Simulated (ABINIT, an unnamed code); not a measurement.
Al3GaN4 (P-43m), treated twice.

```xyz
8
Lattice="4.4014 0.0000 0.0000 0.0000 4.4014 0.0000 0.0000 0.0000 4.4014" Properties=species:S:1:pos:R:3 pbc="T T T"
Al    2.2007    2.2007    0.0000
Al    2.2007    0.0000    2.2007
Al    0.0000    2.2007    2.2007
Ga    0.0000    0.0000    0.0000
N     3.2754    3.2754    1.1260
N     3.2754    1.1260    3.2754
N     1.1260    3.2754    3.2754
N     1.1260    1.1260    1.1260
```

The cell and positions are those that the Materials Project relaxed with its own functionals (PBE, PBE+U or r2SCAN), kept fixed.

The first (ABINIT, G0W0 on PBEsol, norm-conserving files, 2×2×2 mesh, 81 bands, screening to 114.3 eV, Godby-Needs plasmon pole) moved the gap on the mesh from 3.33 eV to 4.27 eV.

Question: What gap does the second give (ABINIT, G0W0 on PBEsol, norm-conserving files, 2×2×2 mesh, 163 bands, screening to 176.9 eV, Godby-Needs plasmon pole)?

4.31 eV, that is +0.04 eV from the first. More bands and a higher cutoff deepen the correlation part, unequally for the two edges.

In the G0W0 run levels were corrected at 1 k point alone, so a gap called «on the mesh» is the least over those, and an edge elsewhere would be missed.

The 2×2×2 mesh is coarse for this cell, which bears on the long-range parts of exchange and screening.

Measured cost of this study's runs, whether or not they are used above (ABINIT, PBEsol, Al3GaN4, 8 atoms, cutoff 45 Ha), all on 4 MPI ranks of Arm Neoverse V2, shared host:

| run | k-mesh | bands | screening cutoff | frequencies | wall time |
| --- | --- | --- | --- | --- | --- |
| SCF | 6×6×6 | – | – | – | 76 s |
| states at fixed density | 2×2×2 | 179 | – | – | 54 s |
| screening | 2×2×2 | 81 | 4.2 Ha | plasmon pole | 16 s |
| G0W0 self-energy | 2×2×2 | 81 | 4.2 Ha | plasmon pole | 4.8 s |
| screening | 2×2×2 | 163 | 6.5 Ha | plasmon pole | 40 s |
| G0W0 self-energy | 2×2×2 | 163 | 6.5 Ha | plasmon pole | 12 s |

Each time is that of one step. Some steps read the files of earlier runs, which need not all be listed here.

[Paths, hosts, dates, memory and timing lines, banners, echoed tables and standing remarks are left out of the program output.]

[Logs are printed without paths, hosts, clocks, repeated set-up lines and the standing remarks that a program may print on its own settings, such as how far it seeks lower states.]

[Runs of the session that timed out or met a known fault of the program may be left out.]

[Hosts, paths, dates, database ids (printed as entryN), source tags and the programs' standing remarks are cut or masked in the printed files.]

[G0W0 gaps are taken among the corrected bands and points alone; a level outside them can change the order at an edge.]

[Where the unnamed code stands beside ABINIT at settings called matched, ABINIT's density can come from a denser mesh and the files from another edition; pairs whose starting gaps differed by over 0.03 eV were left out, so agreement reads better than it is.]
